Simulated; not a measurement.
**V_Cl in AgCl (Fm-3m), charge +1**

Wanted: the geometry of V_Cl at charge +1 in AgCl (Fm-3m), and the states that it brings. We take a cell of 54 host atoms with 1 Cl taken out.

Method: plane-wave PAW DFT, r2SCAN; relaxation and single points of a defect supercell at fixed charge in a uniform background.

### 1. The starting structure

The cell holds 53 atoms: 27 Ag and 26 Cl. Cell: a = 11.763 Å, b = 11.763 Å, c = 11.763 Å, α = 60.0°, β = 60.0°, γ = 60.0°. It derives from AgCl (space group Fm-3m). Nearest the centre at fractional (0.500, 0.500, 0.500): Ag46 at 2.77 Å, Ag50 at 2.77 Å, Ag34 at 2.77 Å, Ag28 at 2.77 Å, Ag44 at 2.77 Å, Ag32 at 2.77 Å, Cl10 at 3.92 Å, Cl22 at 3.92 Å. The cell carries charge +1.

Structure file:

```xyz
53
Lattice="0.0000 8.3180 8.3180 8.3180 0.0000 8.3180 8.3180 8.3180 0.0000" Properties=species:S:1:pos:R:3 pbc="T T T"
Ag    0.0000    0.0000    0.0000
Cl    2.7727    2.7727    2.7727
Ag    2.7727    2.7727    0.0000
Cl    5.5453    5.5453    2.7727
Ag    5.5453    5.5453    0.0000
Cl    8.3180    8.3180    2.7727
Ag    2.7727    0.0000    2.7727
Cl    5.5453    2.7727    5.5453
Ag    5.5453    2.7727    2.7727
Cl    8.3180    5.5453    5.5453
Ag    8.3180    5.5453    2.7727
Cl   11.0907    8.3180    5.5453
Ag    5.5453    0.0000    5.5453
Cl    8.3180    2.7727    8.3180
Ag    8.3180    2.7727    5.5453
Cl   11.0907    5.5453    8.3180
Ag   11.0907    5.5453    5.5453
Cl   13.8633    8.3180    8.3180
Ag    0.0000    2.7727    2.7727
Cl    2.7727    5.5453    5.5453
Ag    2.7727    5.5453    2.7727
Cl    5.5453    8.3180    5.5453
Ag    5.5453    8.3180    2.7727
Cl    8.3180   11.0907    5.5453
Ag    2.7727    2.7727    5.5453
Cl    5.5453    5.5453    8.3180
Ag    5.5453    5.5453    5.5453
Ag    8.3180    8.3180    5.5453
Cl   11.0907   11.0907    8.3180
Ag    5.5453    2.7727    8.3180
Cl    8.3180    5.5453   11.0907
Ag    8.3180    5.5453    8.3180
Cl   11.0907    8.3180   11.0907
Ag   11.0907    8.3180    8.3180
Cl   13.8633   11.0907   11.0907
Ag    0.0000    5.5453    5.5453
Cl    2.7727    8.3180    8.3180
Ag    2.7727    8.3180    5.5453
Cl    5.5453   11.0907    8.3180
Ag    5.5453   11.0907    5.5453
Cl    8.3180   13.8633    8.3180
Ag    2.7727    5.5453    8.3180
Cl    5.5453    8.3180   11.0907
Ag    5.5453    8.3180    8.3180
Cl    8.3180   11.0907   11.0907
Ag    8.3180   11.0907    8.3180
Cl   11.0907   13.8633   11.0907
Ag    5.5453    5.5453   11.0907
Cl    8.3180    8.3180   13.8633
Ag    8.3180    8.3180   11.0907
Cl   11.0907   11.0907   13.8633
Ag   11.0907   11.0907   11.0907
Cl   13.8633   13.8633   13.8633
```

Known beforehand: the electronic dielectric constant, 5.33, and the static one, 16.41, computed on the host (DFPT, PBEsol, on the r2SCAN cell), and a cell off the functional's own equilibrium shifts the ionic part.

The cell's shortest repeat is 11.8 Å.

### 2. Geometry, r2SCAN

Random displacements of about 0.05 Å break the site symmetry at the start, so that the relaxation can reach a distorted minimum if there is one. Forces are taken at one point at (¼, ¼, ¼). The cell holds 1 electron fewer than the neutral one, with a uniform background that keeps it neutral on the whole.

Contents of qp1.relax/input.yaml:

```yaml
crystal:
  lattice:
    - [0.0, 2.772663, 2.772663]
    - [2.772663, 0.0, 2.772663]
    - [2.772663, 2.772663, 0.0]
  atoms:
    - { symbol: Ag, position: [0.0, 0.0, 0.0] }
    - { symbol: Cl, position: [0.5, 0.5, 0.5] }
  supercell: [3, 3, 3]
  defects: [{ vacancy: 27 }]
total_charge: 1
basis:
  ecutwfc: 500
  xc_grid: 2
hamiltonian:
  xc: r2scan
  pseudopotentials: { kind: paw, paw: { folder: soft_1 } }
kpoints:
  mp_grid: { grid: [1, 1, 1], shift: [0.25, 0.25, 0.25] }
scf:
  occupations: { method: fixed }
  max_iter: 60
output:
  forces: true
  charged_corrections: { epsilon: 5.33, static_epsilon: 16.41 }
relax:
  f_tol: 0.02
  max_steps: 80
  random_displacement: { amplitude: 0.05, seed: 5567 }
checkpoint:
  write: "../qp1.relax.run"
  compress: false
  write_wavefunctions: true
  write_every: 100000
```

Command:

```sh
$ dft run input.yaml --threads 4 --pin off --max-ram 15073MiB --backend cpu --events-out ev --progress --plain --runs-dir out
```

Numbers of over 12 decimals in the logs are rounded to 6 here.

Output:

```text
[... repeated set-up lines and file paths are left out, and long positions are rounded to six places ...]
Engine: dft, aarch64-unknown-linux-gnu
Pseudopotentials: kind: paw
Pseudopotential: Ag, paw, valence charge 19, recommended cutoff 500 eV (meta_gga), soft_1/Ag.paw
Pseudopotential: Cl, paw, valence charge 7, recommended cutoff 500 eV (meta_gga), soft_1/Cl.paw
Functional definition: r2SCAN
  parameter k0 = 0.174
  parameter k1 = 0.065
  parameter a1 = 4.9479
  exchange = r2scan_x(k0 = k0, k1 = k1, a1 = a1)
  correlation = r2scan_c
Crystal: 53 atoms, lattice volume = 1151.026 Å³
Basis set: ecut = 500 eV, 29123 PW (Γ), exchange–correlation on 180×180×180 points (8 copies of the dense FFT grid, shifted against one another)
Bands: 417, of which v1, the nominal top of the filled ones, is band 347 counted from 1 (346 counted from 0)
Symmetry: 1 space group operations
k-points: 1
Non-local potential: Ag, projectors of the file, l = 0: 3, l = 1: 2, l = 2: 2, l = 3: 1
Non-local potential: Cl, projectors of the file, l = 0: 2, l = 1: 2, l = 2: 1
PAW form: soft (Blöchl's): semilocal exchange-correlation on the pseudo side does not see the compensation charge
PAW frozen core: Ag, regenerated for the run's functional (the file was generated under x = pbe(κ = 0.804, μ = 0.219515), c = pbe(β = 0.066725))
PAW frozen core: Cl, regenerated for the run's functional (the file was generated under x = pbe(κ = 0.804, μ = 0.219515), c = pbe(β = 0.066725))
PAW one-centre angular grid: Ag, 590 points (default); XC on 160 Gauss nodes
PAW one-centre angular grid: Cl, 302 points (default); XC on 160 Gauss nodes
Initial density: superposition of atomic densities (chi_scale 0.1, normalization cell, long waves kept (reshape's long-wave potential 0.24 eV rms))
Initial wavefunctions: pseudopotential atomic-orbital guess
Functional: x = r2scan, c = r2scan; τ floored in thin density (d = 2e-4 eV/Å³)
SCF iter   1: F=—  HF=-233538.974317 eV  |F-HF|=—  |Δ(HF+E_count)|=         —  Δρ=6.67e-2  dr2=6.19e1  dr2_τ=8.02e-1  ethr=3.10e-3  ⟨swp⟩=5.0  Hψ=1113  notcnv=0  defer=68
preconditioner: auto → Resta (q_TF=auto, 2.508 Å⁻¹)  ε∞=5.6  [insulator: Δε(μ)=1.405 eV  Ē_g=11.164 eV  n_scr=330 (ndim 8)  ℏωp=23.9 eV  f_vac=0.023  ε∞_Penn≈5.6]
SCF iter   2: F=—  HF=-233519.766288 eV  |F-HF|=—  |Δ(HF+E_count)|=    1.92e1  Δρ=1.81e-2  dr2=4.61e0  dr2_τ=7.11e-1  ethr=3.10e-3  ⟨swp⟩=3.0  Hψ=790  notcnv=0  defer=68
SCF iter   3: F=—  HF=-233519.028437 eV  |F-HF|=—  |Δ(HF+E_count)|=   7.38e-1  Δρ=7.83e-3  dr2=4.41e-1  dr2_τ=2.17e-2  ethr=6.64e-4  ⟨swp⟩=3.0  Hψ=604  notcnv=0  defer=68
SCF iter   4: F=—  HF=-233519.105491 eV  |F-HF|=—  |Δ(HF+E_count)|=   7.71e-2  Δρ=1.68e-3  dr2=2.46e-2  dr2_τ=2.99e-3  ethr=6.36e-5  ⟨swp⟩=3.0  Hψ=569  notcnv=0  defer=68
SCF iter   5: F=—  HF=-233519.108955 eV  |F-HF|=—  |Δ(HF+E_count)|=   3.46e-3  Δρ=4.04e-4  dr2=2.11e-3  dr2_τ=1.48e-4  ethr=3.54e-6  ⟨swp⟩=2.0  Hψ=699  notcnv=0  defer=68
SCF iter   6: F=—  HF=-233519.112160 eV  |F-HF|=—  |Δ(HF+E_count)|=   3.21e-3  Δρ=1.47e-4  dr2=2.17e-4  dr2_τ=1.58e-5  ethr=3.04e-7  ⟨swp⟩=2.0  Hψ=708  notcnv=0  defer=68
SCF iter   7: F=—  HF=-233519.112181 eV  |F-HF|=—  |Δ(HF+E_count)|=   2.13e-5  Δρ=6.53e-5  dr2=3.68e-5  dr2_τ=3.60e-6  ethr=3.12e-8  ⟨swp⟩=2.0  Hψ=699  notcnv=0  defer=68
SCF iter   8: F=-233519.112175 eV  HF=-233519.112174 eV  |F-HF|=5.28e-7  |Δ(HF+E_count)|=   6.79e-6  Δρ=1.01e-5  dr2=1.38e-6  dr2_τ=6.38e-8  ethr=1.44e-9  ⟨swp⟩=4.0  Hψ=1328  notcnv=0
SCF 1 converged in 8 iterations: F = -233519.112175 eV  dr2 = 1.38e-6
  greatest PAW one-centre occupation: 1.002 electrons in one spin orbital (limit 2), on the Ag atom at site 31 (counted from 0), in its partial waves of l = 0
relax step   1: F+E_penalty+E_count = -233519.11217501 eV  Δ(F+E_penalty+E_count) = +0.000e0 eV  max|allowed force component| = 4.162e-1 eV/Å  Δτ_max = 0.0000 Å  (8 SCF iters, dr2 threshold 1.00e-5 eV, accepted)
[... the SCF cycles and remarks between the steps are left out from here to the last step ...]
relax step   2: F+E_penalty+E_count = -233519.41843464 eV  Δ(F+E_penalty+E_count) = -3.063e-1 eV  max|allowed force component| = 7.334e-2 eV/Å  Δτ_max = 0.1162 Å  (7 SCF iters, dr2 threshold 1.08e-5 eV, accepted)
SCF iter   1: F=—  HF=-233518.174430 eV  |F-HF|=—  |Δ(HF+E_count)|=         —  Δρ=3.32e-3  dr2=1.38e-1  dr2_τ=2.29e0  ethr=1.36e-4  ⟨swp⟩=5.0  Hψ=1043  notcnv=0  defer=68
SCF iter   2: F=—  HF=-233519.441856 eV  |F-HF|=—  |Δ(HF+E_count)|=    1.27e0  Δρ=1.18e-3  dr2=1.10e-2  dr2_τ=1.61e-3  ethr=1.99e-5  ⟨swp⟩=3.0  Hψ=814  notcnv=0  defer=68
SCF iter   3: F=—  HF=-233519.440896 eV  |F-HF|=—  |Δ(HF+E_count)|=   9.60e-4  Δρ=4.24e-4  dr2=9.07e-4  dr2_τ=2.21e-4  ethr=1.58e-6  ⟨swp⟩=2.0  Hψ=704  notcnv=0  defer=68
SCF iter   4: F=—  HF=-233519.441122 eV  |F-HF|=—  |Δ(HF+E_count)|=   2.26e-4  Δρ=1.57e-4  dr2=8.88e-5  dr2_τ=8.53e-6  ethr=1.31e-7  ⟨swp⟩=2.0  Hψ=700  notcnv=0  defer=68
SCF iter   5: F=—  HF=-233519.443684 eV  |F-HF|=—  |Δ(HF+E_count)|=   2.56e-3  Δρ=3.29e-5  dr2=1.23e-5  dr2_τ=1.09e-6  ethr=1.28e-8  ⟨swp⟩=2.0  Hψ=702  notcnv=0  defer=62
SCF iter   6: F=—  HF=-233519.443682 eV  |F-HF|=—  |Δ(HF+E_count)|=   1.81e-6  Δρ=9.64e-6  dr2=1.75e-6  dr2_τ=4.67e-8  ethr=1.77e-9  ⟨swp⟩=2.0  Hψ=702  notcnv=0  defer=62
SCF iter   7: F=-233519.443683 eV  HF=-233519.443683 eV  |F-HF|=3.03e-9  |Δ(HF+E_count)|=   3.42e-7  Δρ=2.21e-6  dr2=9.24e-8  dr2_τ=6.97e-9  ethr=1.44e-11  ⟨swp⟩=3.0  Hψ=1587  notcnv=0
SCF 3 converged in 7 iterations: F = -233519.443683 eV  dr2 = 9.24e-8
relax step   3: F+E_penalty+E_count = -233519.44368264 eV  Δ(F+E_penalty+E_count) = -2.525e-2 eV  max|allowed force component| = 6.120e-3 eV/Å  Δτ_max = 0.0415 Å  (7 SCF iters, accepted)
NSCF: frozen V_eff on 1 k-points
the band table was solved once a step of the walk had ended and its energy, with any forces and stress, was formed, with the checks that follow a solve (1670 applications of the Hamiltonian). They found nothing against the state; [...]
iter 1 solved again at ethr=1.34e-11 eV; its pass at ethr=3.10e-3 eV (dr2=9.29e-8 eV) is discarded
SCF iter   1: F=—  HF=-233519.443683 eV  |F-HF|=—  |Δ(HF+E_count)|=         —  Δρ=2.21e-6  dr2=9.24e-8  dr2_τ=6.98e-9  ethr=1.34e-11  ⟨swp⟩=1.0  Hψ=1158  notcnv=0
SCF iter   2: F=-233519.443683 eV  HF=-233519.443683 eV  |F-HF|=1.75e-9  |Δ(HF+E_count)|=   1.63e-8  Δρ=1.35e-6  dr2=4.55e-8  dr2_τ=6.44e-10  ethr=1.33e-11  ⟨swp⟩=3.0  Hψ=986  notcnv=0
SCF 4 converged in 2 iterations: F = -233519.443683 eV  dr2 = 4.55e-8
NSCF: frozen V_eff on 1 k-points
the band table was solved once a step of the walk had ended and its energy, with any forces and stress, was formed, with the checks that follow a solve (1163 applications of the Hamiltonian). They found nothing against the state; [...]
SCF converged after 2 iterations
Free energy (F): -233519.443683 eV
Harris-Foulkes:  -233519.443683 eV  (|F-HF|=1.75e-9)
Internal energy: -233519.443683 eV  (E = F + TS)
E sigma→0 (E₀):  -233519.443683 eV
Fermi energy:    7.488135 eV
--- Per-component energies (eV) ---
  E_band       = -10485.362196
  E_kinetic    = 16648.011018
  E_local      = -84396.241256  (includes V_loc(G=0)·N_el)
  E_nonlocal   = 1774.633719
  E_hartree    = 39182.878947
  E_xc         = -6712.668516
  E_vxc        = -9228.772342  (∫ρ·V_xc dr)
  E_paw        = -124829.418408  (= ΣΔE_a)
  E_vpaw       = -14246.557363  (= ΣTr[D̂ρ^β])
  E_aug_tail   = 0.004753  (compensation charges beyond the density's cutoff)
  E_vtau       = 597.801353  (kinetic-family band-sum trace: ∫τ·v_τ [+ j·A + Jᵃ·Aᵃ] dr)
  E_ewald      = -75169.346107
  E_core_change = -17.297833  (= ΣΔE_core)
  E_smearing   = -0.000000  (= −TS)
  E_closure    = -0.000000  (closes the sum)
  E_deformation_potential = 13.926044  (in the stress; not in F)
  Σ components = -233519.443683   (vs F -233519.443683, Δ=0.00e0)
--- Forces (eV/Å), atoms counted from 1 ---
  atom   1  Ag     0.00015877    -0.00013430    -0.00144248
  atom   2  Cl    -0.00108692     0.00238637    -0.00010948
  [... 7 atoms left out ...]
  atom  10  Cl    -0.00201047    -0.00211174     0.00097065
  [... 1 atom left out ...]
  atom  12  Cl     0.00106737     0.00240515    -0.00149545
  [... 3 atoms left out ...]
  atom  16  Cl     0.00161931    -0.00017763     0.00039285
  [... 5 atoms left out ...]
  atom  22  Cl    -0.00033330    -0.00018792     0.00084661
  [... 5 atoms left out ...]
  atom  28  Ag     0.00501606     0.00147375    -0.00416503
  [... 3 atoms left out ...]
  atom  32  Ag     0.00438480    -0.00242646     0.00314949
  [... 1 atom left out ...]
  atom  34  Ag     0.00224704    -0.00367677    -0.00606935
  [... 9 atoms left out ...]
  atom  44  Ag    -0.00122887     0.00317330     0.00410589
  [... 1 atom left out ...]
  atom  46  Ag    -0.00144487     0.00431176    -0.00190146
  [... 3 atoms left out ...]
  atom  50  Ag    -0.00126831    -0.00416531     0.00093282
  [... 3 atoms left out ...]
  max |Σ_I F_I| component: 3.19e-3 eV/Å
--- Charged-cell corrections in eV (Makov–Payne, q = +1.000 e, ε = 16.410) ---
  F (periodic)     = -233519.443683  (uncorrected; the corrections below are reported, never added to it)
  E_corr1          = +0.120918  (monopole, q²α_M/2εL)
  F Makov-Payne    = -233519.322765  (F + E_corr1; no measured alignment; for a localised charge, not one spread in a band: unchecked)
  no potential alignment in this run, which stands beside a crystal: run the host's input off dft write-host-input, and read the two finished runs by dft place-levels (neither reads a slab, a wire or a sheet, whose cell leaves a vacuum)
--- Band table (eV) ---
  k-point 0: bands = ["-84.7228", "-84.7218", "-84.7215", "-84.7211", [... 409 left out ...] "16.1495", "16.2649", "16.3209", "16.3222"]
--- Relaxed structure (3 steps of the walk, 3 accepted, 0 SCFs on fresh bases) ---
  F+E_penalty+E_count = -233519.44368264 eV   max|allowed force component| = 6.120e-3 eV/Å
  atoms:
    - { symbol: Ag, position: [0.000434, 0.000314, -0.000504] }
    - { symbol: Cl, position: [0.167234, 0.166114, 0.165508] }
    [... 7 atoms left out ...]
    - { symbol: Cl, position: [0.171033, 0.501024, 0.499805] }
    [... 1 atom left out ...]
    - { symbol: Cl, position: [0.175644, 0.500293, 0.823581] }
    [... 3 atoms left out ...]
    - { symbol: Cl, position: [0.174671, 0.825948, 0.499475] }
    [... 5 atoms left out ...]
    - { symbol: Cl, position: [0.499586, 0.176772, 0.499858] }
    [... 5 atoms left out ...]
    - { symbol: Ag, position: [0.331239, 0.332251, 0.668138] }
    [... 3 atoms left out ...]
    - { symbol: Ag, position: [0.330424, 0.669265, 0.331858] }
    [... 1 atom left out ...]
    - { symbol: Ag, position: [0.332077, 0.669647, 0.667935] }
    [... 9 atoms left out ...]
    - { symbol: Ag, position: [0.670384, 0.331454, 0.330711] }
    [... 1 atom left out ...]
    - { symbol: Ag, position: [0.667905, 0.330276, 0.669348] }
    [... 3 atoms left out ...]
    - { symbol: Ag, position: [0.668792, 0.669280, 0.330372] }
    [... 3 atoms left out ...]
```

Elapsed: 2.4 min, on 4 threads of Arm Neoverse V2, shared host; peak memory 3.9 GiB.

Step by step:

```
step  energy less that of the first step (eV)  largest force component (eV/Å)
   1                                   0.0000                          0.4162
   2                                  -0.3063                          0.0733
   3                                  -0.3315                          0.0061
```

The atoms that moved most (Å, from the sites as typed, ahead of the random displacement, the mean shift of all atoms taken out):

```
atom      dx      dy      dz  length
Cl45   0.001  -0.090  -0.094   0.130
Cl22   0.081  -0.004   0.077   0.112
Cl12  -0.080  -0.006   0.074   0.109
Cl26   0.078   0.066   0.000   0.102
Cl31   0.005   0.079  -0.057   0.098
Cl16  -0.067   0.063   0.002   0.092
Cl24   0.001  -0.050   0.061   0.079
Cl29  -0.049  -0.057  -0.007   0.075
```

The largest force component ends at 0.0061 eV/Å, within the tolerance of 0.02 eV/Å. The energy fell by 0.33 eV, counted from the randomly displaced start.

Neighbours of the ideal centre at the end:

```
atom  distance (Å)
Ag28         2.799
Ag46         2.805
Ag34         2.808
Ag32         2.809
Ag44         2.810
Ag50         2.812
Cl45         3.793
Cl22         3.806
Cl12         3.811
Cl26         3.819
Cl31         3.827
Cl16         3.831
Cl24         3.839
Cl29         3.847
Cl39         3.853
Cl43         3.857
```

(Continued in part 2 of 2.)

[Logs are printed without paths, hosts, clocks, repeated set-up lines and the standing remarks that a program may print on its own settings, such as how far it seeks lower states.]

[Hosts, paths, dates, database ids (printed as entryN), source tags and the programs' standing remarks are cut or masked in the printed files.]

[A defect's name tells the site on which it was built; relaxed atoms can leave that site.]

[For some hosts the program warned that the k-mesh of the response run may be too coarse for force constants and the static dielectric constant; such warnings are not shown here.]
